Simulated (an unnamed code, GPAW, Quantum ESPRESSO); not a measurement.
# Angle-resolved view of bilayer GaSe, part 6 of 7

Aim: the bands that angle-resolved photoemission would see on bilayer GaSe, and the vacuum level.

From the literature, measured:
- Band energy, valence band maximum against Fermi level, 2 tetralayers: -1.8 eV (ARPES, 60 eV photons; MBE grown on bilayer graphene; 300 K; relative to Fermi level, so depends on doping and band alignment with the graphene substrate). “Tunable Quasiparticle Band Gap in Few Layer GaSe/graphene Van der Waals Heterostructures”, 2017, arxiv:1707.01288.

unnamed code, Quantum ESPRESSO 7.5 and GPAW 26.7.0; DFT, PBE, plane-wave PAW, default files, scalar-relativistic (the session's first sound run).

So far. Step 4 (Layer-resolved bands, DOS and potential): The largest force component on a free atom is 0.083 eV/Å. The relaxation held a dispersion term that this run leaves out, so the two needn't agree; the term doesn't enter the levels. Step 6 (With spin–orbit coupling): The path shows an indirect gap of 1.67 eV (valence top between K and Γ, conduction bottom at Γ). The least direct gap is 1.70 eV.

## Step 10: Quantum ESPRESSO: bands

Level of this step: DFT, PBE, plane waves, ultrasoft GBRV pseudopotentials, scalar-relativistic (Quantum ESPRESSO).

The bands are solved at chosen points on the fixed potential, and their plane-wave coefficients give each state's share by layer.

Input file bands.in:

```
&control
  calculation = 'bands'
  prefix = 'pes'
  outdir = './tmp'
  pseudo_dir = './pp'
  verbosity = 'high'
/
&system
  ibrav = 0
  nat = 8
  ntyp = 2
  ecutwfc = 40.0
  ecutrho = 200.0
  occupations = 'smearing'
  nbnd = 62
  smearing = 'fd'
  degauss = 0.00147
/
&electrons
  conv_thr = 4.8e-08
  mixing_beta = 0.3
  electron_maxstep = 120
  mixing_mode = 'local-TF'
  diago_full_acc = .true.
/
ATOMIC_SPECIES
Se 78.9710 se_pbe_v1.uspp.F.UPF
Ga 69.7230 ga_pbe_v1.4.uspp.F.UPF
CELL_PARAMETERS angstrom
 3.742000000 0.000000000 0.000000000
 -1.871000000 3.240667061 0.000000000
 0.000000000 0.000000000 27.735200000
ATOMIC_POSITIONS crystal
Se 0.333333333 0.666666667 0.731311617
Ga 0.666666667 0.333333333 0.688227336
Ga 0.666666667 0.333333333 0.600159644
Se 0.333333333 0.666666667 0.557194590
Se 0.666666667 0.333333333 0.442805410
Ga 0.333333333 0.666666667 0.399840356
Ga 0.333333333 0.666666667 0.311772664
Se 0.666666667 0.333333333 0.268688383
K_POINTS crystal
48
 0.33333333 0.33333333 0.00000000 1
 0.31666667 0.31666667 0.00000000 1
 0.30000000 0.30000000 0.00000000 1
 0.28333333 0.28333333 0.00000000 1
 0.26666667 0.26666667 0.00000000 1
 0.25000000 0.25000000 0.00000000 1
 ! [... 40 more points ...]
 0.36666667 0.26666667 0.00000000 1
 0.35000000 0.30000000 0.00000000 1
```

On the command line:

```bash
$ OMP_NUM_THREADS=1 mpirun -n 8 pw.x -nk 8 -in bands.in > bands.out
```

Log:

```text
[banner, memory and clock lines left out]
Program PWSCF v.7.5 starts

          URL

     Atomic positions and unit cell read from directory:
     ./tmp/pes.save/

     Message from routine setup:
     using ibrav=0 with symmetry is DISCOURAGED, use correct ibrav instead

     G-vector sticks info

     bravais-lattice index     =            0
     lattice parameter (alat)  =       7.0714  a.u.
     unit-cell volume          =    2269.6877 (a.u.)^3
     number of atoms/cell      =            8
     number of atomic types    =            2
     number of electrons       =       100.00
     number of Kohn-Sham states=           62
     kinetic-energy cutoff     =      40.0000  Ry
     charge density cutoff     =     200.0000  Ry
     Exchange-correlation=  SLA  PW   PBX  PBC
                           (   1   4   3   4   0   0   0)

     celldm(1)=   7.071355  celldm(2)=   0.000000  celldm(3)=   0.000000
     celldm(4)=   0.000000  celldm(5)=   0.000000  celldm(6)=   0.000000

     crystal axes: (cart. coord. in units of alat)
               a(1) = (   1.000000   0.000000   0.000000 )
               a(2) = (  -0.500000   0.866025   0.000000 )
               a(3) = (   0.000000   0.000000   7.411865 )

     reciprocal axes: (cart. coord. in units 2 pi/alat)
               b(1) = (  1.000000  0.577350 -0.000000 )
               b(2) = (  0.000000  1.154701  0.000000 )
               b(3) = (  0.000000 -0.000000  0.134919 )

     PseudoPot. # 1 for Se read from file:
     ./pp/se_pbe_v1.uspp.F.UPF
     Pseudo is Ultrasoft + core correction, Zval =  6.0
     Generated by new atomic code, or converted to UPF format
     Using radial grid of  877 points,  6 beta functions with:
                l(1) =   0
                l(2) =   0
                l(3) =   1
                l(4) =   1
                l(5) =   2
                l(6) =   2
     Q(r) pseudized with  8 coefficients,  rinner =    1.300   1.300   1.300
                                                       1.300   1.300

     PseudoPot. # 2 for Ga read from file:
     ./pp/ga_pbe_v1.4.uspp.F.UPF
     Pseudo is Ultrasoft + core correction, Zval = 19.0
     Generated by new atomic code, or converted to UPF format
     Using radial grid of  871 points,  6 beta functions with:
                l(1) =   0
                l(2) =   0
                l(3) =   1
                l(4) =   1
                l(5) =   2
                l(6) =   2
     Q(r) pseudized with  8 coefficients,  rinner =    1.250   1.250   1.250
                                                       1.250   1.250

     atomic species   valence    mass     pseudopotential
     Se                6.00    78.97100     Se( 1.00)
     Ga               19.00    69.72300     Ga( 1.00)

     12 Sym. Ops., with inversion, found

                                    s                        frac. trans.

      isym =  1     identity

 cryst.   s( 1) = (     1          0          0      )
                  (     0          1          0      )
                  (     0          0          1      )

 cart.    s( 1) = (  1.0000000  0.0000000  0.0000000 )
                  (  0.0000000  1.0000000  0.0000000 )
                  (  0.0000000  0.0000000  1.0000000 )

      isym =  2     180 deg rotation - cart. axis [1,0,0]

 cryst.   s( 2) = (     1          0          0      )
                  (    -1         -1          0      )
                  (     0          0         -1      )

 cart.    s( 2) = (  1.0000000  0.0000000  0.0000000 )
                  (  0.0000000 -1.0000000  0.0000000 )
                  (  0.0000000  0.0000000 -1.0000000 )

      isym =  3     120 deg rotation - cryst. axis [0,0,1]

 cryst.   s( 3) = (     0          1          0      )
                  (    -1         -1          0      )
                  (     0          0          1      )

 cart.    s( 3) = ( -0.5000000 -0.8660254  0.0000000 )
                  (  0.8660254 -0.5000000  0.0000000 )
                  (  0.0000000  0.0000000  1.0000000 )

      isym =  4     120 deg rotation - cryst. axis [0,0,-1]

 cryst.   s( 4) = (    -1         -1          0      )
                  (     1          0          0      )
                  (     0          0          1      )

 cart.    s( 4) = ( -0.5000000  0.8660254  0.0000000 )
                  ( -0.8660254 -0.5000000  0.0000000 )
                  (  0.0000000  0.0000000  1.0000000 )

      isym =  5     180 deg rotation - cryst. axis [0,1,0]

 cryst.   s( 5) = (    -1         -1          0      )
[...]
cart.    s( 5) = ( -0.5000000 -0.8660254  0.0000000 )
[...]
isym =  6     180 deg rotation - cryst. axis [1,1,0]

 cryst.   s( 6) = (     0          1          0      )
[...]
cart.    s( 6) = ( -0.5000000  0.8660254  0.0000000 )
[...]
isym =  7     inversion

 cryst.   s( 7) = (    -1          0          0      )
[...]
cart.    s( 7) = ( -1.0000000  0.0000000  0.0000000 )
[...]
isym =  8     inv. 180 deg rotation - cart. axis [1,0,0]

 cryst.   s( 8) = (    -1          0          0      )
[...]
cart.    s( 8) = ( -1.0000000  0.0000000  0.0000000 )
[...]
isym =  9     inv. 120 deg rotation - cryst. axis [0,0,1]

 cryst.   s( 9) = (     0         -1          0      )
[...]
cart.    s( 9) = (  0.5000000  0.8660254  0.0000000 )
[...]
isym = 10     inv. 120 deg rotation - cryst. axis [0,0,-1]

 cryst.   s(10) = (     1          1          0      )
[...]
cart.    s(10) = (  0.5000000 -0.8660254  0.0000000 )
[...]
isym = 11     inv. 180 deg rotation - cryst. axis [0,1,0]

 cryst.   s(11) = (     1          1          0      )
                  (     0         -1          0      )
                  (     0          0          1      )

 cart.    s(11) = (  0.5000000  0.8660254  0.0000000 )
                  (  0.8660254 -0.5000000  0.0000000 )
                  (  0.0000000  0.0000000  1.0000000 )

      isym = 12     inv. 180 deg rotation - cryst. axis [1,1,0]

 cryst.   s(12) = (     0         -1          0      )
                  (    -1          0          0      )
                  (     0          0          1      )

 cart.    s(12) = (  0.5000000 -0.8660254  0.0000000 )
                  ( -0.8660254 -0.5000000  0.0000000 )
                  (  0.0000000  0.0000000  1.0000000 )

   Cartesian axes

     site n.     atom                  positions (alat units)
         1        Se     tau(   1) = (  -0.0000000   0.5773503   5.4203832  )
[...]
k(   12) = (   0.1500000   0.2598076   0.0000000), wk =   0.0416667
        k(   13) = (   0.1333333   0.2309401   0.0000000), wk =   0.0416667
        k(   14) = (   0.1166667   0.2020726   0.0000000), wk =   0.0416667
        k(   15) = (   0.1000000   0.1732051   0.0000000), wk =   0.0416667
        k(   16) = (   0.0833333   0.1443376   0.0000000), wk =   0.0416667
[...]
cryst. coord.
[...]
k(   41) = (   0.4666667   0.0666667   0.0000000), wk =   0.0416667
        k(   42) = (   0.4500000   0.1000000   0.0000000), wk =   0.0416667
        k(   43) = (   0.4333333   0.1333333   0.0000000), wk =   0.0416667
        k(   44) = (   0.4166667   0.1666667   0.0000000), wk =   0.0416667
        k(   45) = (   0.4000000   0.2000000   0.0000000), wk =   0.0416667
        k(   46) = (   0.3833333   0.2333333   0.0000000), wk =   0.0416667
        k(   47) = (   0.3666667   0.2666667   0.0000000), wk =   0.0416667
        k(   48) = (   0.3500000   0.3000000   0.0000000), wk =   0.0416667

     Dense  grid:   108331 G-vectors     FFT dimensions: (  32,  32, 240)

     Smooth grid:    77677 G-vectors     FFT dimensions: (  30,  30, 216)

     The potential is recalculated from file :
     ./tmp/pes.save/charge-density

     negative rho (up, down):  4.614E-04 0.000E+00
     Starting wfcs are   64 randomized atomic wfcs

     Band Structure Calculation
     Davidson diagonalization with overlap

     Computing kpt #:     1  of     6 on this pool

     Computing kpt #:     2  of     6 on this pool

     Computing kpt #:     3  of     6 on this pool

     Computing kpt #:     4  of     6 on this pool

     Computing kpt #:     5  of     6 on this pool

     Computing kpt #:     6  of     6 on this pool

     ethr =  4.80E-11,  avg # of iterations = 67.2

     End of band structure calculation

          k = 0.3333 0.5774 0.0000 (  9741 PWs)   bands (ev):

   -92.6994 -92.6993 -92.6993 -92.6992 -92.6824 -92.6824 -92.6824 -92.6823
   -92.6584 -92.6584 -92.6355 -92.6355 -13.3689 -13.3689 -13.2890 -13.2890
   -13.2417 -13.2417 -13.1638 -13.1636 -13.0868 -13.0868 -13.0623 -13.0623
   -13.0397 -13.0397 -12.9640 -12.9640 -12.9613 -12.9611 -12.8180 -12.8180
   -10.6624 -10.6624 -10.5673 -10.5673  -5.5215  -5.5215  -4.5298  -4.5298
    -2.9021  -2.7716  -2.4861  -2.3602  -1.1711  -1.1711  -0.6347  -0.6347
    -0.2947  -0.2947   3.3815   3.6980   4.3708   4.3708   5.7067   5.7067
     6.1312   6.8507   7.9210   7.9210   9.2756   9.2756

          k = 0.3167 0.5485 0.0000 (  9751 PWs)   bands (ev):

   -92.6994 -92.6993 -92.6993 -92.6993 -92.6824 -92.6824 -92.6823 -92.6823
   -92.6584 -92.6584 -92.6355 -92.6355 -13.3690 -13.3684 -13.2889 -13.2885
   -13.2418 -13.2417 -13.1635 -13.1633 -13.0872 -13.0872 -13.0620 -13.0620
   -13.0397 -13.0397 -12.9658 -12.9657 -12.9595 -12.9594 -12.8181 -12.8181
   -10.6792 -10.6629 -10.5775 -10.5720  -5.5268  -5.5136  -4.5358  -4.5213
    -2.8736  -2.7438  -2.4553  -2.3299  -1.3022  -1.0963  -0.6824  -0.5680
    -0.2938  -0.2806   3.4066   3.7186   4.3284   4.4018   5.6348   5.7568
     6.1607   6.8664   7.8484   7.8804   9.0538   9.2380

          k = 0.3000 0.5196 0.0000 (  9751 PWs)   bands (ev):

   -92.6994 -92.6994 -92.6993 -92.6993 -92.6824 -92.6824 -92.6823 -92.6823
   -92.6584 -92.6584 -92.6356 -92.6355 -13.3685 -13.3674 -13.2879 -13.2871
[...]
6.2407   6.9085   7.7170   7.7542   8.8128   9.0404

          k = 0.2833 0.4907 0.0000 (  9727 PWs)   bands (ev):

[...]
6.3552   6.9632   7.5656   7.5930   8.5546   8.8142

          k = 0.2667 0.4619 0.0000 (  9717 PWs)   bands (ev):

[...]
6.4876   7.0127   7.4148   7.4236   8.2731   8.5729

          k = 0.2500 0.4330 0.0000 (  9697 PWs)   bands (ev):

[...]
6.6231   7.0380   7.2596   7.2764   7.9780   8.3239

          k = 0.2333 0.4041 0.0000 (  9711 PWs)   bands (ev):

[...]
6.7492   7.0188   7.1101   7.1667   7.6851   8.0740

          k = 0.2167 0.3753 0.0000 (  9705 PWs)   bands (ev):

[...]
6.8458   6.9419   6.9954   7.1055   7.4061   7.8317

          k = 0.2000 0.3464 0.0000 (  9695 PWs)   bands (ev):

[...]
6.8119   6.8433   7.0223   7.0716   7.1488   7.6076

          k = 0.1833 0.3175 0.0000 (  9681 PWs)   bands (ev):

[...]
6.7183   6.7535   6.9189   7.0454   7.1291   7.4172

          k = 0.1667 0.2887 0.0000 (  9665 PWs)   bands (ev):

[...]
6.6380   6.6836   6.7256   7.0057   7.2404   7.2920

          k = 0.1500 0.2598 0.0000 (  9667 PWs)   bands (ev):

[...]
6.5762   6.5819   6.6333   6.9277   7.2647   7.2948

          k = 0.1333 0.2309 0.0000 (  9669 PWs)   bands (ev):

[...]
6.4796   6.5463   6.5918   6.8354   7.1843   7.3015

          k = 0.1167 0.2021 0.0000 (  9639 PWs)   bands (ev):

[...]
6.4377   6.5090   6.5456   6.7474   7.0349   7.2607

          k = 0.1000 0.1732 0.0000 (  9651 PWs)   bands (ev):

[...]
6.4345   6.4451   6.4678   6.6784   6.9119   7.1485

          k = 0.0833 0.1443 0.0000 (  9671 PWs)   bands (ev):

[...]
6.3238   6.3334   6.4614   6.6486   6.8492   7.0837

[...]
k = 0.4667 0.3464 0.0000 (  9736 PWs)   bands (ev):

[...]
5.6838   5.6906   6.2972   6.3191   8.2162   8.4660

          k = 0.4500 0.3753 0.0000 (  9730 PWs)   bands (ev):

[...]
5.7859   5.8107   6.1789   6.3332   8.1450   8.3554

          k = 0.4333 0.4041 0.0000 (  9721 PWs)   bands (ev):

[...]
6.0027   6.0611   6.2358   6.4288   7.8730   8.4396

          k = 0.4167 0.4330 0.0000 (  9749 PWs)   bands (ev):

[...]
6.3020   6.4022   6.5072   6.5442   7.7381   8.2176

          k = 0.4000 0.4619 0.0000 (  9751 PWs)   bands (ev):

[...]
6.4790   6.7058   6.7510   6.8986   7.8614   8.1114

          k = 0.3833 0.4907 0.0000 (  9749 PWs)   bands (ev):

[...]
6.3831   6.8717   7.1539   7.3175   8.2239   8.2248

          k = 0.3667 0.5196 0.0000 (  9747 PWs)   bands (ev):

[...]
-0.2774  -0.2730   3.4824   3.7691   4.2460   4.4071   5.5907   5.7555
     6.2546   6.8933   7.5379   7.6695   8.5533   8.7009

          k = 0.3500 0.5485 0.0000 (  9749 PWs)   bands (ev):

   -92.6994 -92.6994 -92.6993 -92.6993 -92.6824 -92.6824 -92.6824 -92.6823
   -92.6584 -92.6584 -92.6355 -92.6355 -13.3690 -13.3685 -13.2889 -13.2886
   -13.2418 -13.2417 -13.1635 -13.1633 -13.0873 -13.0873 -13.0619 -13.0619
   -13.0396 -13.0396 -12.9659 -12.9658 -12.9594 -12.9593 -12.8181 -12.8181
   -10.6774 -10.6624 -10.5763 -10.5712  -5.5287  -5.5164  -4.5392  -4.5249
    -2.8727  -2.7434  -2.4532  -2.3277  -1.2860  -1.1007  -0.6820  -0.5745
    -0.2966  -0.2829   3.4072   3.7175   4.3216   4.4006   5.6470   5.7475
     6.1629   6.8654   7.8123   7.8771   8.9611   9.1515

     XML data file, pseudopotentials, collected wavefunctions

```

A(k,E), total over k along the path and E. Zero: valence-band maximum.

Ten even steps from '_' (0.1 eV⁻¹) to '@' (12.0 eV⁻¹), each cell a mean:
```
......::==++==------::......::----::....______________::....
......______..::--------------==++**++==--::::::::::--......
::::..........::....::======--::..__..::--==--::--==::::::::
____............::--..______________________..::..__________
......::--======--..::..__..::::::..__________________......
....::::..________......::....::::----::..______..::----::..
......________________........______..::----------::........
________________________..__________________....____________
____________________________________________________________
____________________________________________________________
______________..........::..........________________________
________..::......--++%%@@@@++==::....::..__________________
....::::..____..==--==::__::==----==--::::::::..............
----::::..::====::--..______..--::..::==++++****++----------
::::....::==--..::..____________::..........::::--==::..::::
__..::====::..::__________________::..______........::::____
::::--::......__..................__..::::..........::--::::
::::__________::....__......____..::..__________________::::
__________....______________________....____________________
______..::..__________________________..::__________________
::::::..______..__________________________..::::::::::::::::
......::::::..........::::::..........::::..______________..
```
Columns: k along the path (Å⁻¹) from 0 to 2.65; rows upwards: E (eV) from -6.77 to 5.77.

Peaks of A(k,E) at the labelled points: for each region the eleven nearest the zero at most, each over 6 % of that point's highest, and the highest may be left out; weight and spread sum the levels within three half widths or 0.3 eV, so near peaks share levels. Peaks of the spectral function, the first 40 of 96 rows:

```csv
point,weight on,E (eV),A (1/eV),weight near the peak,rms spread of levels (eV)
K,total,-4.15,5.032,2,0.065
K,total,-3.81,5.126,2,0.063
K,total,-2.51,6.693,2,0
K,total,-1.99,7.095,2,0
K,total,-1.65,6.987,2,0
K,total,2.03,3.567,1,0
K,total,2.35,3.652,1,0
K,total,3.03,6.495,2,0
K,total,4.35,6.58,2,0
K,total,4.79,3.608,1,0
K,total,5.51,3.348,1,0
K,top,-4.13,1.28,0.792,0.17
K,top,-3.83,1.546,0.857,0.165
K,top,-2.51,1.312,0.38,0
K,top,-1.99,2.271,0.665,0
K,top,-1.65,1.639,0.454,0
K,top,2.03,0.785,0.214,0
K,top,2.35,0.98,0.274,0
K,top,3.03,1.605,0.494,0
K,top,4.35,1.663,0.505,0
K,top,4.79,0.954,0.266,0
K,top,5.51,0.825,0.246,0
K,middle,-4.23,2.201,0.833,0.062
K,middle,-3.73,1.95,0.713,0.06
K,middle,-2.51,2.486,0.758,0
K,middle,-1.99,1.368,0.346,0
K,middle,-1.65,2.338,0.695,0
K,middle,2.03,0.785,0.224,0
K,middle,2.35,0.612,0.156,0
K,middle,3.03,1.836,0.569,0
K,middle,4.35,1.312,0.392,0
K,middle,4.79,1.02,0.292,0
K,middle,5.51,0.771,0.226,0
Γ,total,-4.07,3.319,1,0
Γ,total,-3.51,3.323,1,0
Γ,total,-0.73,18.58,9,0.084
Γ,total,-0.05,3.81,1,0
Γ,total,1.67,3.41,1,0
Γ,total,2.23,3.542,1,0
Γ,total,2.81,6.188,2,0.025
```

Levels are drawn here with a half width of 0.1 eV, so heights of A(k,E) don't compare between steps with other widths.

(Continued in part 7 of 7.)

[Logs are printed without paths, hosts, clocks, repeated set-up lines and the standing remarks that a program may print on its own settings, such as how far it seeks lower states.]

[Hosts, paths, dates, database ids (printed as entryN), source tags and the programs' standing remarks are cut or masked in the printed files.]

[Maps of the electrostatic potential energy from the unnamed code leave out the sawtooth potential of an applied field or a dipole correction, so their vacuum need not be flat; work functions include it.]
